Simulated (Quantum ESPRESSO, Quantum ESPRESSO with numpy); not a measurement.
Computed results, one entry a study.

```xyz
2
Lattice="0.000 2.091 2.091 2.091 0.000 2.091 2.091 2.091 0.000" Properties=species:S:1:pos:R:3 pbc="T T T" subject="GaN: band edges, effective masses and transport" method="DFT LDA, scalar-relativistic, plane waves, PseudoDojo stringent norm-conserving pseudopotentials" program="Quantum ESPRESSO 7.5 and Quantum ESPRESSO with numpy post-processing" settings_of_one_run="cutoff 114 Ry, 12×12×12 k-mesh, Gaussian occupations, smearing width 0.002 Ry, SCF threshold 1.00e-11 Ry" cost="8 runs, 2.4 min in all on 4 MPI ranks of Arm Neoverse V1, shared host (the runs of this entry)" notes="Semilocal functionals usually give gaps that are too small, and light masses that are too light along with them. Spin–orbit coupling is left out, which can shift and split bands of the heavier elements." gap="0.612 eV, indirect" valence_band_maximum="Γ–K at 0.47" conduction_band_minimum="X" electron_masses_m="0.183, 0.183, 0.479" electron_valleys="3" hole_masses_m="0.281, 1.06, 4.47" hole_valleys="12" seebeck_coefficient_at_300_k_n_type_1e19_cm_minus3_x_y_z="-222, -222, -222 µV/K" seebeck_coefficient_at_300_k_p_type_1e19_cm_minus3_x_y_z="524, 524, 524 µV/K"
Ga    0.000    0.000    0.000
N     2.091    2.091    2.091
```

[Launcher and loader lines and one remark on files are left out of these logs.]

[Logs are printed without paths, hosts, clocks, repeated set-up lines and the standing remarks that a program may print on its own settings, such as how far it seeks lower states.]

[Hosts, paths, dates, database ids (printed as entryN), source tags and the programs' standing remarks are cut or masked in the printed files.]
